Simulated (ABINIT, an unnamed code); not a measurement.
# CdSe (F-43m): G0W0 on several meshes in ABINIT, part 2 of 2

Wanted: mesh dependence and cost of G0W0 for CdSe (F-43m).

ABINIT 10.8.3; PBE and many-body steps on it, plane waves. Known limits of the many-body steps: not at the basis limit; mesh may overstate the screening; no spin-orbit coupling; coarse k mesh.

So far. Step 4 (4×4×4): The gap on the mesh goes from 0.64 eV to 1.27 eV, a correction of +0.63 eV. Step 5 (Empty states on the mesh, 6×6×6 mesh, 183 bands): On this mesh the gap is 0.639 eV.

### Step 6. Screening, 6×6×6 mesh, 167 bands, screening to 176.9 eV

This step: RPA screening on PBE, plane waves, norm-conserving pseudopotentials.

Contents of run.abi:

```
acell 3*1.0 Angstrom
rprim 
  0.000000000000 3.025000000000 3.025000000000
  3.025000000000 0.000000000000 3.025000000000
  3.025000000000 3.025000000000 0.000000000000
ntypat 2
znucl 48 34
natom 2
typat 1 2
xred 
  0.000000000000 0.000000000000 0.000000000000
  0.750000000000 0.750000000000 0.750000000000
pp_dirpath "pseudos"
pseudos "Cd.upf, Se.upf"
ecut 48
ngkpt 6 6 6
nshiftk 1
shiftk 0 0 0
kptopt 1
chksymbreak 0
istwfk *1
occopt 1
irdwfk 1
optdriver 3
nband 167
ecuteps 6.5
inclvkb 2
awtr 1
symchi 1
indata_prefix "in"
outdata_prefix "out"
tmpdata_prefix "tmp"
```

The run is started by

```bash
OMP_NUM_THREADS=1 mpirun -n 4 abinit run.abi > log
```

Numbers of over 12 decimals in the logs are rounded to 6 here.

The program printed:

```text
.Version 10.8.3 of ABINIT. v10.8.2 released Aug 2026.

 Symmetries : space group F-4 3 m (#216); Bravais cF (face-center cubic)
[... echo of the input left out ...]
== DATASET  1 ==================================================================
-   mpi_nproc: 4, omp_nthreads: 1 (-1 if OMP is not activated)

--- !DatasetInfo
iteration_state: {dtset: 1, }
dimensions: {natom: 2, nkpt: 16, mband: 167, nsppol: 1, nspinor: 1, nspden: 1, mpw: 5978, }
cutoff_energies: {ecut:  48.0, pawecutdg:  -1.0, }
electrons: {nelect:   4.40000000E+01, charge:   0.00000000E+00, occopt:   1.00000000E+00, tsmear:   1.00000000E-02, }

 SCREENING: Calculation of the susceptibility and dielectric matrices

 Based on a program developped by R.W. Godby, V. Olevano, G. Onida, and L. Reining.
 Incorporated in ABINIT by V. Olevano, G.-M. Rignanese, and M. Torrent.
.Using double precision arithmetic ; gwpc =  8

[... cell and pseudopotentials left out ...]
--------------------------------------------------------------------------------

 ==== K-mesh for the wavefunctions ====
 Number of points in the irreducible wedge :    16
[... list of points left out ...]
 Together with 24 symmetry operations and time-reversal symmetry
 yields   216 points in the full Brillouin Zone.

 ==== Q-mesh for the screening function ====
 Number of points in the irreducible wedge :    16
[... list of points left out ...]
 Together with 24 symmetry operations and time-reversal symmetry
 yields   216 points in the full Brillouin Zone.

 setmesh: FFT mesh size selected  =    36x   36x   36
          total number of points  =        46656

 vcoul_init : cutoff-mode = AUXILIARY_FUNCTION
 q-points for optical limit:   1
     1)      0.000010    0.000020    0.000030

- screening: taking advantage of time-reversal symmetry
- Maximum band index for partially occupied states nbvw = 22
- Remaining bands to be divided among processors   nbcw = 145
- Number of bands treated by each node ~36

 Number of electrons calculated from density =   44.0000; Expected =   44.0000
 average of density, n =  0.117774
 r_s =    1.2656
 omega_plasma =   33.1040 [eV]

 calculating chi0 at frequencies [eV] :
  1    0.000000E+00    0.000000E+00
  2    0.000000E+00    3.310401E+01

--------------------------------------------------------------------------------
  q-point number  1        q = ( 0.000000, 0.000000, 0.000000) [r.l.u.]
--------------------------------------------------------------------------------
[... chi0 elements left out ...]
 For q-point:  0.000010 0.000020 0.000030
  dielectric constant =  15.6337
  dielectric constant without local fields =  16.4687

  Average fulfillment of the sum rule on Im[epsilon] for q-point    1 :     54.38  [%]
[... wings left out ...]
  q-point number  2        q = ( 0.166667, 0.000000, 0.000000) [r.l.u.]
--------------------------------------------------------------------------------
[... chi0 elements left out ...]
  Average fulfillment of the sum rule on Im[epsilon] for q-point    2 :     64.50  [%]

 [... 14 further q-points ...]
```

This step gave:

* ε∞ with local fields, on this mesh, along the program's q direction: 15.63
* the same without local fields: 16.47
* plasma frequency: 33.10 eV
* plane waves in the screening matrix: 307

### Step 7. 6×6×6

This step: G0W0 on PBE, plane waves, norm-conserving pseudopotentials.

Changes to run.abi since step 6:

```diff
@@ -23,8 +23,15 @@
 irdwfk 1
-optdriver 3
+optdriver 4
 nband 167
+gwcalctyp 0
+ecutsigx 48
+symsigma 1
+nkptgw 1
+kptgw 
+  0.0000000000 0.0000000000 0.0000000000
+bdgw 
+  20 26
 ecuteps 6.5
-inclvkb 2
-awtr 1
-symchi 1
+irdscr 1
+ppmodel 1
 indata_prefix "in"
```

The program printed:

```text
.Version 10.8.3 of ABINIT. v10.8.2 released Aug 2026.

 Symmetries : space group F-4 3 m (#216); Bravais cF (face-center cubic)
[... echo of the input left out ...]
== DATASET  1 ==================================================================
-   mpi_nproc: 4, omp_nthreads: 1 (-1 if OMP is not activated)

--- !DatasetInfo
iteration_state: {dtset: 1, }
dimensions: {natom: 2, nkpt: 16, mband: 167, nsppol: 1, nspinor: 1, nspden: 1, mpw: 5978, }
cutoff_energies: {ecut:  48.0, pawecutdg:  -1.0, }
electrons: {nelect:   4.40000000E+01, charge:   0.00000000E+00, occopt:   1.00000000E+00, tsmear:   1.00000000E-02, }

 SIGMA: Calculation of the GW corrections

 Based on a program developped by R.W. Godby, V. Olevano, G. Onida, and L. Reining.
 Incorporated in ABINIT by V. Olevano, G.-M. Rignanese, and M. Torrent.
.Using double precision arithmetic ; gwpc =  8

[... cell and pseudopotentials left out ...]
--------------------------------------------------------------------------------

 ==== K-mesh for the wavefunctions ====
 Number of points in the irreducible wedge :    16
[... list of points left out ...]
 Together with 24 symmetry operations and time-reversal symmetry
 yields   216 points in the full Brillouin Zone.

 ==== Q-mesh for screening function ====
 Number of points in the irreducible wedge :    16
[... list of points left out ...]
 Together with 24 symmetry operations and time-reversal symmetry
 yields   216 points in the full Brillouin Zone.

 vcoul_init : cutoff-mode = AUXILIARY_FUNCTION
 q-points for optical limit:   1
     1)      0.000010    0.000020    0.000030
 setmesh: FFT mesh size selected  =    54x   54x   54
          total number of points  =       157464

 Number of electrons calculated from density =   44.0000; Expected =   44.0000
[...]
number of q-points in BZ                          216
 number of frequencies for dSigma/dE                 9
 frequency step for dSigma/dE [eV]                0.25
 number of omega for Sigma on real axis              0
 max omega for Sigma on real axis  [eV]           0.00
 zcut for avoiding poles [eV]                     0.10

 EPSILON^-1 parameters (SCR file):
 dimension of the eps^-1 matrix on file            307
 dimension of the eps^-1 matrix used               307
 number of plane-waves for wavefunctions          5961
 number of bands                                   167
 number of q-points in IBZ                          16
 number of frequencies                               2
 number of real frequencies                          1
 number of imag frequencies                          1

 matrix elements of self-energy operator (all in [eV])

 Perturbative Calculation

--- !SelfEnergy_ee
iteration_state: {dtset: 1, }
kpoint     : [   0.000,    0.000,    0.000, ]
spin       : 1
KS_gap     :    0.639
QP_gap     :    1.332
Delta_QP_KS:    0.692
data: !SigmaeeData |
     Band     E0 <VxcDFT>   SigX SigC(E0)      Z dSigC/dE  Sig(E)    E-E0       E
       20   5.059 -16.078 -18.537   1.631   0.799  -0.252 -16.739  -0.661   4.397
       21   5.059 -16.078 -18.537   1.631   0.799  -0.252 -16.739  -0.661   4.397
       22   5.059 -16.078 -18.537   1.631   0.799  -0.252 -16.739  -0.661   4.397
       23   5.698 -11.751  -8.383  -3.330   0.821  -0.218 -11.720   0.031   5.729
       24  11.007 -10.504  -5.928  -4.297   0.816  -0.225 -10.276   0.227  11.234
       25  11.007 -10.504  -5.928  -4.297   0.816  -0.225 -10.276   0.227  11.234
       26  11.007 -10.504  -5.928  -4.297   0.816  -0.225 -10.276   0.227  11.234

== END DATASET(S) ==============================================================
================================================================================

 -outvars: echo values of variables after computation  --------
           etotal      0.0000000000E+00
            nband         167
             nkpt          16
          spgroup         216
 [... the other variables as echoed above ...]

 Calculation completed.
```

Numbers from this step:

| Item | Value |
| --- | --- |
| G0W0 gap on the points computed | 1.332 eV |
| starting gap on the mesh | 0.6395 eV |
| k of the valence top | 0, 0, 0 |
| k of the conduction bottom | 0, 0, 0 |
| Z at the valence top | 0.799 |
| Z at the conduction bottom | 0.821 |
| least direct G0W0 gap on the computed points | 1.332 eV |

Against G0W0 in ABINIT (4×4×4 mesh, 167 bands, screening to 176.9 eV, Godby-Needs plasmon pole), the gap moves by +0.063 eV.

### Step 8. Side by side

```csv
run,mesh,bands,screening cutoff (eV),DFT gap (eV),gap on the mesh (eV),direct (eV),ε∞ used
4×4×4,4×4×4,167,176.9,0.639,1.269,1.269,36.93
6×6×6,6×6×6,167,176.9,0.639,1.332,1.332,15.63
```

### Step 9. What came out

```json
{"4×4×4": "1.269 eV", "6×6×6": "1.332 eV", "known limits": "not at the basis limit; mesh may overstate the screening; no spin-orbit coupling; coarse k mesh"}
```

What this shows: 6×6×6: +0.063 eV against 4×4×4. Bands and cutoff are finite, so the gap is not at the basis limit. The miss can reach some tenths of an eV and take either sign; the mesh is an error of its own. In the G0W0 runs levels were corrected at 1 k point alone, so a gap called «on the mesh» is the least over those, and an edge elsewhere would be missed. The 4×4×4 mesh is coarse for this cell, which bears on the long-range parts of exchange and screening. For the PBE start: The RPA ε∞ on this mesh reaches over 25; with a narrow direct gap a coarse mesh can overstate it, and the correction is then too small. The many-body steps are scalar-relativistic: spin-orbit coupling is not in them.

[Paths, hosts, dates, memory and timing lines, banners, echoed tables and standing remarks are left out of the program output.]

[Logs are printed without paths, hosts, clocks, repeated set-up lines and the standing remarks that a program may print on its own settings, such as how far it seeks lower states.]

[Runs of the session that timed out or met a known fault of the program may be left out.]

[Hosts, paths, dates, database ids (printed as entryN), source tags and the programs' standing remarks are cut or masked in the printed files.]

[G0W0 gaps are taken among the corrected bands and points alone; a level outside them can change the order at an edge.]

[Where the unnamed code stands beside ABINIT at settings called matched, ABINIT's density can come from a denser mesh and the files from another edition; pairs whose starting gaps differed by over 0.03 eV were left out, so agreement reads better than it is.]
